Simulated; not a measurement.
# V_Cl (−1) in a 54-atom cell of NaCl (Fm-3m), part 2 of 2

Wanted: the geometry of V_Cl at charge −1 in NaCl (Fm-3m), and the states that it brings. We take a cell of 54 host atoms with 1 Cl taken out.

Plane-wave PAW DFT, PBEsol; relaxation and single points of a defect supercell at fixed charge in a uniform background.

So far: The starting structure; Geometry, PBEsol.

## Step 3: Single point on the relaxed structure

Level of this step: plane-wave PAW DFT, PBEsol; single point of a charged defect supercell on the structure relaxed with PBEsol; PAW set soft_1.

The relaxed structure is kept and the sampling changed to a 2×2×2 shifted mesh. This run also reports how far each state near the gap is spread.

The sampling is now a 2×2×2 shifted mesh.

qm1.point/input.yaml

```yaml
crystal:
  checkpoint: "../qm1.relax.run"
  host: checkpoint
total_charge: -1
basis:
  ecutwfc: 420
  xc_grid: 2
hamiltonian:
  xc: pbesol
  pseudopotentials: { kind: paw, paw: { folder: soft_1 }, xc_functional: pbe }
kpoints:
  mp_grid: { grid: [2, 2, 2], shift: [0.5, 0.5, 0.5] }
scf:
  occupations: { method: fermi_dirac, width: 0.01 }
  max_iter: 60
output:
  forces: true
  eigenvalues: true
  charged_corrections:
    epsilon: 2.56
    static_epsilon: 6.02
    defect_position: [0.5, 0.5, 0.5]
  eigenstates: { localisation: true }
  populations: true
  band_densities: [{ bands: [v1, v1] }, { bands: [c1, c1] }]
  write_density: true
  write_potential: true
  volumetric_format: npy
  elf: true
checkpoint:
  read: "../qm1.relax.run"
  write: "../qm1.point.run"
  compress: false
  write_wavefunctions: false
  write_every: 100000
```

The run is started by

```sh
dft run input.yaml --threads 4 --pin off --max-ram 7536MiB --backend cpu --events-out ev --progress --plain --runs-dir out
```

Numbers of over 12 decimals in the logs are rounded to 6 here.

What it wrote:

```text
[...]
crystal.checkpoint: the structure is that of <dir>, a `relax` run, at its step 4: its result, under pbesol at a charge of -1 e; 53 atoms read, 0 with a starting moment; crystal.structure_sha256 for this input is
[...]
Crystal: 53 atoms, lattice volume = 1186.628 Å³
Basis set: ecut = 420 eV, 23289 PW (Γ), exchange–correlation on 160×160×160 points (8 copies of the dense FFT grid, shifted against one another)
Bands: 266, of which v1, the nominal top of the filled ones, is band 213 counted from 1 (212 counted from 0)
Symmetry: 1 space group operations
[...]
k-points: 4 of 8 (time reversal used)
[...]
Stability of the state it starts from, as read at its close in the unpolarized treatment: not read negative (Ritz values of 1 − χ₀K, real part plus size of imaginary part, from 1.1 to 1.3, by its mixing steps under no symmetry)
[...]
iter 1 solved again at ethr=1.20e-5 eV; its pass at ethr=3.10e-3 eV (dr2=5.13e-2 eV) is discarded
[...]
SCF iter   7: F=-67516.890737 eV  HF=-67516.890737 eV  |F-HF|=1.24e-8  |Δ(HF+E_count)|=   2.09e-8  Δρ=1.39e-6  dr2=1.73e-8  ethr=2.35e-11  ⟨swp⟩=18.8  Hψ=9045  notcnv=0
SCF 1 converged in 7 iterations: F = -67516.890737 eV  dr2 = 1.73e-8
[...]
SCF converged after 7 iterations
Free energy (F): -67516.890737 eV
[...]
Internal energy: -67516.890737 eV  (E = F + TS)
E sigma→0 (E₀):  -67516.890737 eV
Fermi energy:    6.082553 eV
[...]
--- Forces (eV/Å), atoms counted from 1 ---
  atom   1  Na     0.00041266     0.00023901    -0.00006175
  atom   2  Cl     0.00014144    -0.00097800    -0.00025538
  [... 13 atoms left out ...]
  atom  16  Cl     0.03785269    -0.03666347    -0.00068312
  [... 11 atoms left out ...]
  atom  28  Na    -0.00513641    -0.00296950     0.07588891
  [... 2 atoms left out ...]
  atom  31  Cl     0.00032794    -0.03524804     0.03679944
  atom  32  Na    -0.00421908     0.07866308    -0.00361075
  atom  33  Cl     0.03177804    -0.00324832     0.03090742
  atom  34  Na    -0.07659793     0.00471543     0.00418535
  [... 9 atoms left out ...]
  atom  44  Na     0.07702788    -0.00459267    -0.00401351
  atom  45  Cl    -0.00369882     0.03247900     0.03228557
  atom  46  Na     0.00380647    -0.07872551     0.00347557
  [... 3 atoms left out ...]
  atom  50  Na     0.00350935     0.00230360    -0.07492815
  [... 3 atoms left out ...]
  max |Σ_I F_I| component: 6.06e-6 eV/Å
--- Charged-cell corrections in eV (Makov–Payne, q = -1.000 e, ε = 2.560 of the electrons, 6.020 with the ions) ---
[...]
E_corr1          = +0.767273  (monopole, q²α_M/2εL)
  F Makov-Payne    = n/a  (the rows are of the electrons' constant alone; dft place-levels tells what screens the charge)
[...]
--- Band table (eV) ---
[...]
[... further k-points left out ...]
--- Löwdin populations: 53 sites ---
  site symbol       q [e]
     0     Na      8.3200
     1     Cl      7.6535
  [... 13 atoms left out ...]
    15     Cl      7.6614
  [... 11 atoms left out ...]
    27     Na      8.4839
  [... 2 atoms left out ...]
    30     Cl      7.6615
    31     Na      8.4826
    32     Cl      7.6613
    33     Na      8.4836
  [... 9 atoms left out ...]
    43     Na      8.4833
    44     Cl      7.6612
    45     Na      8.4827
  [... 3 atoms left out ...]
    49     Na      8.4842
  [... 3 atoms left out ...]
  spilling = 0.002970 (of n_electrons = 426.000000)
--- Band densities, each state counted as filled ---
  window                                       electrons  max residual (eV)  cut levels
  bands: [v1, v1]                               2.000000             2.0e-9           0
  bands: [c1, c1]                               2.000000             3.7e-4           0
```

The job ended after 73 s (4 threads of Intel Xeon Platinum 8259CL at 2.50GHz (Skylake/Cascade Lake), shared host; peak memory 5.3 GiB; 4.5 min of CPU time).

Under PBEsol at a 2×2×2 shifted mesh the largest force component on this structure is 0.08 eV/Å.

States next to the filling edge at the first k-point, on the run's own zero (eigenstates.tsv). The participation number counts the atoms that a state is spread over, of 53; bands count from 0.

| spin | band | energy (eV) | occupation | participation | largest share on | share |
| --- | --- | --- | --- | --- | --- | --- |
| both | 207 | 0.751 | 2.00 | 20.1 | Cl24 | 0.07 |
| both | 208 | 0.804 | 2.00 | 24.9 | Cl43 | 0.06 |
| both | 209 | 0.804 | 2.00 | 24.9 | Cl26 | 0.05 |
| both | 210 | 0.912 | 2.00 | 26.9 | Cl10 | 0.05 |
| both | 211 | 0.912 | 2.00 | 26.9 | Cl22 | 0.05 |
| both | 212 | 5.402 | 2.00 | 13.1 | Na50 | 0.11 |
| both | 213 | 6.563 | 0.00 | 46.3 | Na50 | 0.04 |
| both | 214 | 7.391 | 0.00 | 46.3 | Na50 | 0.04 |
| both | 215 | 7.672 | 0.00 | 27.1 | Na46 | 0.08 |
| both | 216 | 7.672 | 0.00 | 27.1 | Na28 | 0.09 |
| both | 217 | 7.935 | 0.00 | 46.6 | Na52 | 0.04 |

Under PBEsol at the first k-point of a 2×2×2 shifted mesh, the highest filled state is spread over 13 of 53 atoms, and the lowest empty one, 1.16 eV above it, is spread over 46 of 53 atoms.

Löwdin populations of the atoms near the centre, and their excess over far atoms of the same element, which can also hold differences between inequivalent host sites (the log counts sites from 0):

| atom | distance from the centre (Å) | electrons | excess |
| --- | --- | --- | --- |
| Na50 | 2.61 | 8.484 | 0.164 |
| Na34 | 2.62 | 8.484 | 0.163 |
| Na46 | 2.63 | 8.483 | 0.163 |
| Na32 | 2.63 | 8.483 | 0.162 |
| Na28 | 2.63 | 8.484 | 0.164 |
| Na44 | 2.63 | 8.483 | 0.163 |
| Cl33 | 4.00 | 7.661 | 0.006 |
| Cl45 | 4.00 | 7.661 | 0.006 |

Smooth density of the highest filled band in the ac plane at fractional y = 0.500, through the centre, with atoms of Cl within 0.45 Å of it.

Ten steps, logarithmic in the rise over the least value, from '0' (0.000 Å⁻³) to '9' (0.053 Å⁻³), each cell a mean:
```
333321000000123333222100000001122
234431000000012444322100000000112
224552210000012355322100012110011
112233552011014543211100012111000
000036774022212676520000001222000
000014553134443245530000000011000
000000012356666542110000000000000
000001234567788776543210000000000
110000245678889888765420000011111
221011135678999999887541021012222
333335523678999999998753255233332
334545762468899999999864257545433
333443664257899999999876426644443
222331343136789999999887532442233
222211000024578899999887642000011
111111000012456788888876543100001
000000000001123456777765431100000
000000000000002223556553122200000
000121100000014665223431257641000
000121210000002467521220157641000
100011220001122344430000024344321
211000110001123455310000000035542
221100000001122334321000000023433
222210000001122333321100000012233
```
Columns run along a (11.9 Å), rows up along c (11.9 Å). Atoms in or near the plane, at fractional coordinates: Cl at (0.17, 0.17), Cl at (0.16, 0.50), Cl at (0.16, 0.84), Cl at (0.50, 0.16), Cl at (0.50, 0.84), Cl at (0.84, 0.16), Cl at (0.84, 0.50), Cl at (0.83, 0.83).

Smooth density of the lowest empty band in the ac plane at fractional y = 0.500, through the centre, with atoms of Cl within 0.45 Å of it.

Values in units of 1e-3 Å⁻³, 13 rows by 16 columns, each cell a mean:
```
1.6 1.1 1.0 1.4 1.8 1.2 0.4 0.8 0.5 0.9 1.1 0.7 0.6 0.9 1.9 2.3
1.2 3.3 6.5 2.1 1.2 1.3 1.0 6.0 5.0 0.9 1.1 0.5 3.3 5.1 1.3 1.7
1.6 1.1 4.0 2.9 0.5 1.6 0.9 1.9 2.4 1.1 0.9 1.1 1.3 4.2 3.8 0.7
1.6 1.7 1.0 0.6 1.4 2.9 2.8 1.4 0.4 0.3 0.8 1.4 1.3 0.7 0.5 0.7
0.9 0.9 1.1 1.6 2.9 4.7 5.4 4.3 2.4 0.9 0.6 0.7 0.8 1.0 1.1 1.1
0.3 2.2 3.3 0.8 1.9 4.3 6.1 6.2 5.0 3.0 1.2 0.2 1.0 2.5 1.0 0.7
0.4 2.8 5.8 2.0 0.4 2.2 4.5 6.0 6.3 5.4 3.3 1.0 1.0 4.7 5.3 0.4
0.8 0.8 1.4 1.1 0.2 0.7 2.0 4.1 5.8 6.3 5.1 2.8 1.0 1.6 2.0 0.3
1.1 1.0 1.1 1.1 0.9 0.7 0.6 1.4 3.2 4.7 4.7 3.2 1.8 1.3 1.2 1.1
0.9 0.6 1.0 0.9 1.4 1.0 0.4 0.4 0.7 1.9 2.6 1.4 0.5 0.9 1.3 1.8
1.2 2.2 5.9 2.7 0.8 1.2 0.8 3.4 3.2 0.9 1.4 0.8 2.3 5.1 2.5 1.3
2.0 1.1 3.0 3.8 0.4 1.1 0.8 2.7 5.9 1.8 1.0 1.6 1.1 4.4 4.6 0.9
2.2 2.1 1.4 0.9 0.8 1.1 0.9 0.5 0.4 0.4 0.9 1.6 1.7 1.2 1.1 1.6
```
Columns run along a (11.9 Å), rows up along c (11.9 Å). Atoms in or near the plane, at fractional coordinates: Cl at (0.17, 0.17), Cl at (0.16, 0.50), Cl at (0.16, 0.84), Cl at (0.50, 0.16), Cl at (0.50, 0.84), Cl at (0.84, 0.16), Cl at (0.84, 0.50), Cl at (0.83, 0.83).

Valence density in the ac plane at fractional y = 0.500, through the centre, with atoms of Cl within 0.45 Å of it. It is the smooth field of the valence electrons, not physical close to the nuclei.

Values in e/Å³, 13 rows by 16 columns, each cell a mean:
```
0.1 0.3 0.3 0.1 0.0 0.1 0.2 0.3 0.1 0.0 0.0 0.1 0.3 0.2 0.0 0.0
0.1 1.0 1.3 0.8 0.1 0.1 0.5 1.4 1.1 0.3 0.0 0.2 1.3 1.2 0.5 0.1
0.0 0.4 1.2 1.4 0.4 0.0 0.2 1.0 1.4 0.8 0.1 0.1 0.7 1.3 1.2 0.2
0.0 0.0 0.2 0.4 0.2 0.0 0.0 0.1 0.3 0.3 0.1 0.0 0.1 0.3 0.4 0.1
0.1 0.1 0.1 0.0 0.0 0.0 0.0 0.0 0.0 0.0 0.0 0.1 0.1 0.1 0.0 0.0
0.1 0.8 1.1 0.4 0.1 0.0 0.0 0.0 0.0 0.0 0.0 0.2 1.0 1.0 0.3 0.0
0.1 0.7 1.2 1.4 0.3 0.0 0.0 0.1 0.1 0.0 0.0 0.1 1.0 1.2 1.2 0.2
0.0 0.1 0.5 0.8 0.3 0.0 0.0 0.0 0.0 0.0 0.0 0.0 0.1 0.7 0.8 0.2
0.0 0.1 0.1 0.1 0.1 0.0 0.0 0.1 0.0 0.0 0.0 0.0 0.1 0.1 0.1 0.1
0.1 0.5 0.6 0.2 0.0 0.1 0.3 0.6 0.3 0.1 0.0 0.2 0.6 0.4 0.1 0.0
0.1 0.8 1.3 1.2 0.2 0.1 0.5 1.4 1.2 0.4 0.0 0.2 1.2 1.3 0.9 0.1
0.0 0.2 0.9 1.3 0.4 0.1 0.1 0.7 1.3 0.7 0.1 0.0 0.4 1.1 1.1 0.2
0.0 0.0 0.1 0.2 0.1 0.0 0.0 0.1 0.2 0.2 0.1 0.0 0.0 0.1 0.2 0.1
```
Columns run along a (11.9 Å), rows up along c (11.9 Å). Atoms in or near the plane, at fractional coordinates: Cl at (0.17, 0.17), Cl at (0.16, 0.50), Cl at (0.16, 0.84), Cl at (0.50, 0.16), Cl at (0.50, 0.84), Cl at (0.84, 0.16), Cl at (0.84, 0.50), Cl at (0.83, 0.83).

From the caveats of place-levels on the PBEsol run of this state at a 2×2×2 shifted mesh, each cut to its opening words:

- charge −1: its alignment with the host at atomic sites is doubtful: the cell is too small to show whether the defect's potential has decayed: take a larger one

## Step 4: Summary of results

```
charge                                                                 : −1
total moment                                                           : none, the run has no spin polarisation
energy gained in the first finished relaxation of this state as set up : 0.32 eV, from the randomly displaced start
largest displacement from the ideal sites                              : 0.18 Å
atoms nearest to the centre                                            : Na 2.61, Na 2.62, Na 2.63, Na 2.63, Na 2.63, Na 2.63 Å
highest filled state at the first k-point                              : spread over 13 of 53 atoms
lowest empty state at the first k-point                                : 1.16 eV above it, spread over 46 of 53 atoms
```

**Reading.** At charge −1 the cell relaxes by 0.32 eV from its start (a figure that depends in part on that start) in its first finished relaxation; after the last one (PBEsol) atoms stand up to 0.18 Å from the ideal sites; at the first k-point the highest filled state is spread over 13 of 53 atoms and the lowest empty one lies 1.16 eV above it. place-levels (PBEsol) holds charge −1 at 0 μB, and puts (0/−1) at 5.01 eV above the valence top, with a gap of 5.01 eV. The energy fell by 0.315 eV from the randomly displaced start; against the sites as typed, Na50 ends farthest off, by 0.18 Å, once the mean shift is taken out. Against a neutral run at the same places, place-levels reads the difference in charge as narrow (1.31 Å where it is widest against the cell, wide from 1.68 Å); the carrier so read can be that of either run. Keep in mind: PBEsol makes the gap too small and tends to spread out bound carriers.

[Logs are printed without paths, hosts, clocks, repeated set-up lines and the standing remarks that a program may print on its own settings, such as how far it seeks lower states.]

[Hosts, paths, dates, database ids (printed as entryN), source tags and the programs' standing remarks are cut or masked in the printed files.]

[A defect's name tells the site on which it was built; relaxed atoms can leave that site.]

[For some hosts the program warned that the k-mesh of the response run may be too coarse for force constants and the static dielectric constant; such warnings are not shown here.]
